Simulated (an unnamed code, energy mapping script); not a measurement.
# GdIn: J from the energies of magnetic orders, part 3 of 3

Wanted: the magnetic order of GdIn, its couplings and an estimate of its ordering temperature, by PBE+U (6 eV).

PBE with U = 6 eV on Gd f, ortho-atomic projectors; plane waves, U on orthogonalised atomic orbitals unless named otherwise, collinear spin, no spin–orbit coupling.

So far. Step 9 (Compensated +− start in cell C (4 atoms)): The run ends antiferromagnetic, 36.05 meV a magnetic atom below the parallel order of its cell (energies taken at zero occupation width, not the printed F). Step 10 (Parallel start in cell D (4 atoms)): The run ends ferromagnetic. For each magnetic atom its energy differs from the parallel run of the first cell by -0.06 meV, an error that one common reference would have brought in.

**11. Compensated +− start in cell D (4 atoms)**

This order reverses 2 of the 2 neighbours at 3.64 Å, 0 of the 4 neighbours at 3.83 Å and 8 of the 8 neighbours at 5.28 Å, counted for an average magnetic atom.

input.yaml reads:

```yaml
crystal:
  lattice:
    - [3.83, 0.0, 0.0]
    - [0.0, 3.83, 0.0]
    - [0.0, 0.0, 7.28]
  atoms:
    - { symbol: Gd, position: [0.0, 0.0, 0.0], spin: 7.0 }
    - { symbol: Gd, position: [0.0, 0.0, 0.5], spin: -7.0 }
    - { symbol: In, position: [0.5, 0.5, 0.25] }
    - { symbol: In, position: [0.5, 0.5, 0.75] }
magnetization:
  spin_polarized: true
kpoints:
  mp_grid: { grid: [10, 10, 6] }
hamiltonian:
  xc: pbe
  hubbard:
    sites:
      - { species: Gd, l: f, u_eff: 6.0 }
      - { site: 0, l: f, u_eff: 6.0, starting_ns: [{ spin: up, occupation_matrix: gd1_major }, { spin: down, occupation_matrix: gd1_minor }] }
      - { site: 1, l: f, u_eff: 6.0, starting_ns: [{ spin: up, occupation_matrix: gd1_minor }, { spin: down, occupation_matrix: gd1_major }] }
    projectors: ortho-atomic
    occupation_matrices:
      gd1_major:
        matrix:
          - [0.999, 0.0, 0.0, 0.0, 0.0, 0.0, 0.0]
          - [0.0, 0.999, 0.0, 0.0, 0.0, 0.0, 0.0]
          - [0.0, 0.0, 0.999, 0.0, 0.0, 0.0, 0.0]
          - [0.0, 0.0, 0.0, 0.999, 0.0, 0.0, 0.0]
          - [0.0, 0.0, 0.0, 0.0, 0.999, 0.0, 0.0]
          - [0.0, 0.0, 0.0, 0.0, 0.0, 0.999, 0.0]
          - [0.0, 0.0, 0.0, 0.0, 0.0, 0.0, 0.999]
      gd1_minor:
        matrix:
          - [0.001, 0.0, 0.0, 0.0, 0.0, 0.0, 0.0]
          - [0.0, 0.003, 0.0, 0.0, 0.0, 0.001, 0.0]
          - [0.0, 0.0, 0.003, 0.0, 0.0, 0.0, -0.001]
          - [0.0, 0.0, 0.0, 0.004, 0.0, 0.0, 0.0]
          - [0.0, 0.0, 0.0, 0.0, 0.003, 0.0, 0.0]
          - [0.0, 0.001, 0.0, 0.0, 0.0, 0.002, 0.0]
          - [0.0, 0.0, -0.001, 0.0, 0.0, 0.0, 0.002]
scf:
  occupations: { method: fermi_dirac, width: 0.1 }
output:
  eigenvalues: true
```

Launch:

```sh
dft run input.yaml --threads 4 --pin off --max-ram 8192MiB --backend cpu --events-out ev --progress --plain --runs-dir out
```

Numbers of over 12 decimals in the logs are rounded to 6 here.

Log:

```text
[...]
Crystal: 4 atoms, lattice volume = 106.790 Å³
Basis set: ecut = 420 eV, 2089 PW (Γ)
Bands: 46, of which v1, the nominal top of the filled ones, is band 31 counted from 1 (30 counted from 0)
Symmetry: 16 space group operations
[...]
k-points: 84 of 600
[...]
Starting moments: Σ|m| = 14 μB on 2 of 4 sites
[...]
k-point 1 ↑: bands = [... 27 lower, 9.5886, 12.2472, 12.5485, 13.4512, 13.4512, 13.4976, 15.2625, 15.2626, ... 11 higher]
  k-point 2 ↑: bands = [... 27 lower, 10.6269, 12.2734, 12.3639, 13.4407, 13.6913, 13.6913, 14.8243, 14.8243, ... 11 higher]
  k-point 83 ↓: bands = [... 27 lower, 10.8894, 10.8894, 11.0533, 11.0533, 13.8057, 13.8417, 14.2803, 14.3433, ... 11 higher]
Occupation matrices written to <dir>
[key lines of the parts left out:]
SCF converged after 12 iterations
Magnetization: 0.0000 μB (31.0000 up, 31.0000 down)
Free energy (F): -29861.788673 eV
Fermi energy:    12.964299 eV
```

It took 9.6 s on 4 threads of Arm Neoverse V2, shared host; peak memory 0.94 GiB.

The run ends antiferromagnetic, 24.55 meV a magnetic atom below the parallel order of its cell (energies taken at zero occupation width, not the printed F).

**12. Parallel start in cell E (4 atoms)**

The parallel order again, as the reference for this cell.

This run holds the same structure in another cell (a 3.830 → 3.640 Å, b 3.830 → 5.416 Å, c 7.280 → 5.416 Å).

input.yaml, as its differences from that of step 11:

```diff
@@ -2,10 +2,10 @@
   lattice:
-    - [3.83, 0.0, 0.0]
-    - [0.0, 3.83, 0.0]
-    - [0.0, 0.0, 7.28]
+    - [0.0, 0.0, -3.64]
+    - [3.83, 3.83, 0.0]
+    - [3.83, -3.83, 0.0]
   atoms:
     - { symbol: Gd, position: [0.0, 0.0, 0.0], spin: 7.0 }
-    - { symbol: Gd, position: [0.0, 0.0, 0.5], spin: -7.0 }
-    - { symbol: In, position: [0.5, 0.5, 0.25] }
-    - { symbol: In, position: [0.5, 0.5, 0.75] }
+    - { symbol: Gd, position: [0.0, 0.5, 0.5], spin: 7.0 }
+    - { symbol: In, position: [0.5, 0.5, 0.0] }
+    - { symbol: In, position: [0.5, 0.0, 0.5] }
 magnetization:
@@ -13,3 +13,3 @@
 kpoints:
-  mp_grid: { grid: [10, 10, 6] }
+  mp_grid: { grid: [11, 7, 7] }
 hamiltonian:
@@ -20,3 +20,3 @@
       - { site: 0, l: f, u_eff: 6.0, starting_ns: [{ spin: up, occupation_matrix: gd1_major }, { spin: down, occupation_matrix: gd1_minor }] }
-      - { site: 1, l: f, u_eff: 6.0, starting_ns: [{ spin: up, occupation_matrix: gd1_minor }, { spin: down, occupation_matrix: gd1_major }] }
+      - { site: 1, l: f, u_eff: 6.0, starting_ns: [{ spin: up, occupation_matrix: gd1_major }, { spin: down, occupation_matrix: gd1_minor }] }
     projectors: ortho-atomic
```

Log:

```text
[...]
Crystal: 4 atoms, lattice volume = 106.790 Å³
Basis set: ecut = 420 eV, 2073 PW (Γ)
Bands: 46, of which v1, the nominal top of the filled ones, is band 31 counted from 1 (30 counted from 0)
Symmetry: 32 space group operations
[...]
k-points: 60 of 539
[...]
Starting moments: Σ|m| = 14 μB on 2 of 4 sites
[...]
k-point 0 ↑: bands = [... 27 lower, 4.4651, 4.4727, 4.4802, 4.4954, 4.5053, 4.8775, 7.4190, 11.6236, ... 11 higher]
  k-point 1 ↑: bands = [... 27 lower, 4.4653, 4.4749, 4.4807, 4.4939, 4.5046, 5.0134, 7.3918, 10.9546, ... 11 higher]
  k-point 2 ↑: bands = [... 27 lower, 4.4666, 4.4772, 4.4848, 4.4894, 4.5023, 5.4028, 7.1834, 10.5207, ... 11 higher]
  k-point 59 ↓: bands = [... 27 lower, 15.3676, 15.5886, 15.5897, 15.6856, 15.6858, 15.6986, 15.7031, 15.7060, ... 11 higher]
Occupation matrices written to <dir>
[key lines of the parts left out:]
SCF converged after 13 iterations
Magnetization: 14.7692 μB (38.3846 up, 23.6154 down)
Free energy (F): -29861.751449 eV
Fermi energy:    12.978220 eV
```

The job ended after 16 s (4 threads; peak memory 0.81 GiB).

The run ends ferromagnetic. For each magnetic atom its energy differs from the parallel run of the first cell by -0.31 meV, an error that one common reference would have brought in.

**13. Order 10: compensated +−, cell E of 4 atoms**

This order reverses 0 of the 2 neighbours at 3.64 Å, 4 of the 4 neighbours at 3.83 Å and 8 of the 8 neighbours at 5.28 Å, counted for an average magnetic atom.

input.yaml, as its differences from that of step 12:

```diff
@@ -7,3 +7,3 @@
     - { symbol: Gd, position: [0.0, 0.0, 0.0], spin: 7.0 }
-    - { symbol: Gd, position: [0.0, 0.5, 0.5], spin: 7.0 }
+    - { symbol: Gd, position: [0.0, 0.5, 0.5], spin: -7.0 }
     - { symbol: In, position: [0.5, 0.5, 0.0] }
@@ -20,3 +20,3 @@
       - { site: 0, l: f, u_eff: 6.0, starting_ns: [{ spin: up, occupation_matrix: gd1_major }, { spin: down, occupation_matrix: gd1_minor }] }
-      - { site: 1, l: f, u_eff: 6.0, starting_ns: [{ spin: up, occupation_matrix: gd1_major }, { spin: down, occupation_matrix: gd1_minor }] }
+      - { site: 1, l: f, u_eff: 6.0, starting_ns: [{ spin: up, occupation_matrix: gd1_minor }, { spin: down, occupation_matrix: gd1_major }] }
     projectors: ortho-atomic
```

Log:

```text
[...]
Crystal: 4 atoms, lattice volume = 106.790 Å³
Basis set: ecut = 420 eV, 2073 PW (Γ)
Bands: 46, of which v1, the nominal top of the filled ones, is band 31 counted from 1 (30 counted from 0)
Symmetry: 16 space group operations
[...]
k-points: 60 of 539
[...]
Starting moments: Σ|m| = 14 μB on 2 of 4 sites
[...]
k-point 1 ↑: bands = [... 27 lower, 11.1354, 11.7692, 12.3113, 12.4546, 13.2736, 14.8140, 15.1795, 15.4170, ... 11 higher]
  k-point 2 ↑: bands = [... 27 lower, 10.6992, 11.8484, 12.2778, 12.3062, 13.3695, 14.1029, 14.8065, 15.4758, ... 11 higher]
  k-point 59 ↓: bands = [... 27 lower, 11.3405, 11.6293, 11.6904, 12.0902, 12.9344, 13.1052, 14.7534, 14.8934, ... 11 higher]
Occupation matrices written to <dir>
[key lines of the parts left out:]
SCF converged after 12 iterations
Magnetization: 0.0000 μB (31.0000 up, 31.0000 down)
Free energy (F): -29861.774621 eV
Fermi energy:    12.953503 eV
```

Elapsed: 7 s, on 4 threads; peak memory 0.78 GiB.

The run ends antiferromagnetic, 18.01 meV a magnetic atom below the parallel order of its cell (energies taken at zero occupation width, not the printed F).

**14. Mapping onto a Heisenberg model**

Each energy difference is a sum of couplings weighted by the pairs that the order reverses. A few near shells are fitted to the differences by least squares. Energies are those extrapolated to zero occupation width, not the free energies F.

The orders that converged (zero: parallel moments in the same cell):

```
                   order  atoms  energy (meV a magnetic atom)  moments (μB)  moments kept as typed  opposed neighbours at 3.64, 3.83, 5.28 Å
      parallel in cell A      4                          0.00          7.24                    yes                                   0, 0, 0
compensated +− in cell A      4                         -0.50          7.22                    yes                                   2, 2, 4
      parallel in cell B      4                          0.00          7.24                    yes                                   0, 0, 0
compensated +− in cell B      4                          9.62          7.17                    yes                                   2, 4, 0
      parallel in cell C      4                          0.00          7.24                    yes                                   0, 0, 0
compensated +− in cell C      4                        -36.05          7.31                    yes                                   0, 2, 4
      parallel in cell D      4                          0.00          7.24                    yes                                   0, 0, 0
compensated +− in cell D      4                        -24.55          7.28                    yes                                   2, 0, 8
      parallel in cell E      4                          0.00          7.24                    yes                                   0, 0, 0
compensated +− in cell E      4                        -18.01          7.27                    yes                                   0, 4, 8
```

Fitted to E = −Σ J e·e over ordered pairs of unit vectors (J > 0 favours parallel moments):

```
 pair  distance (Å)  neighbours  J (meV)
Gd–Gd          3.64           2     2.70
Gd–Gd          3.83           4    0.623
Gd–Gd          5.28           8    -1.82
Gd–Gd          5.42           4    -1.45
```

These orders cannot tell some unfitted shells from fitted ones: the value at 3.83 Å holds J(3.83) + 2 J(8.23); other unfitted shells add to the values wholly or in part. No temperature is drawn.

Adding the shell at 6.53 Å gives 4.6, 1.0, -1.6, -1.3 and -1.1 meV, an exact solve that tests nothing.

Limits of this fit: it misses the energies by up to 12 meV, so no temperature is drawn.

**15. Summary of results**

| Property | Result |
| --- | --- |
| lowest order tried | compensated +− in cell C |
| largest fitted value (a combination of shells), Gd–Gd at 3.64 Å | 2.70 meV |

What this shows: Of the orders tried, GdIn prefers the order “compensated +− in cell C” under PBE+U (6 eV), with 0 of 2 neighbours at 3.64 Å, 2 of 4 neighbours at 3.83 Å and 4 of 8 neighbours at 5.28 Å opposed. The largest fitted coupling is the Gd–Gd pair at 3.64 Å, ferromagnetic at 2.7 meV. The orders also reverse pairs at 6.53 Å, which are not fitted, so the fitted values hold their part too. No fitted order reverses the pairs at 7.28 Å, so their coupling is unknown and is set to zero in the model. With 5 differences for 4 couplings the fit misses by 12 meV at most, which is not small: farther shells, terms beyond the Heisenberg form or the mesh can cause that. In the fitted orders moments change by up to 0.91 % against the parallel run of the same cell, so their size stays put. Every order is gapless on its mesh at this level. In a metal exchange reaches farther, and a short model of fixed moments is less apt. With a near shell that the orders cannot separate, no temperature is given.

1 further run of the session is left out of this account and of its counts and ranges: runs hit by known faults of a program or its files, repeats, responses too ill-conditioned to give a U, cells squeezed past sense, harmless faults, or fits whose shells could not be counted again from the structure.

[Logs and program files are shortened in this print: banners, set-up blocks, solver, clock and traceback lines can be left out without a mark of their own.]

[Logs are printed without paths, hosts, clocks, repeated set-up lines and the standing remarks that a program may print on its own settings, such as how far it seeks lower states.]

[Hosts, paths, dates, database ids (printed as entryN), source tags and the programs' standing remarks are cut or masked in the printed files.]

[Where a cell is said to come from a database of computed structures, the database is the Materials Project.]
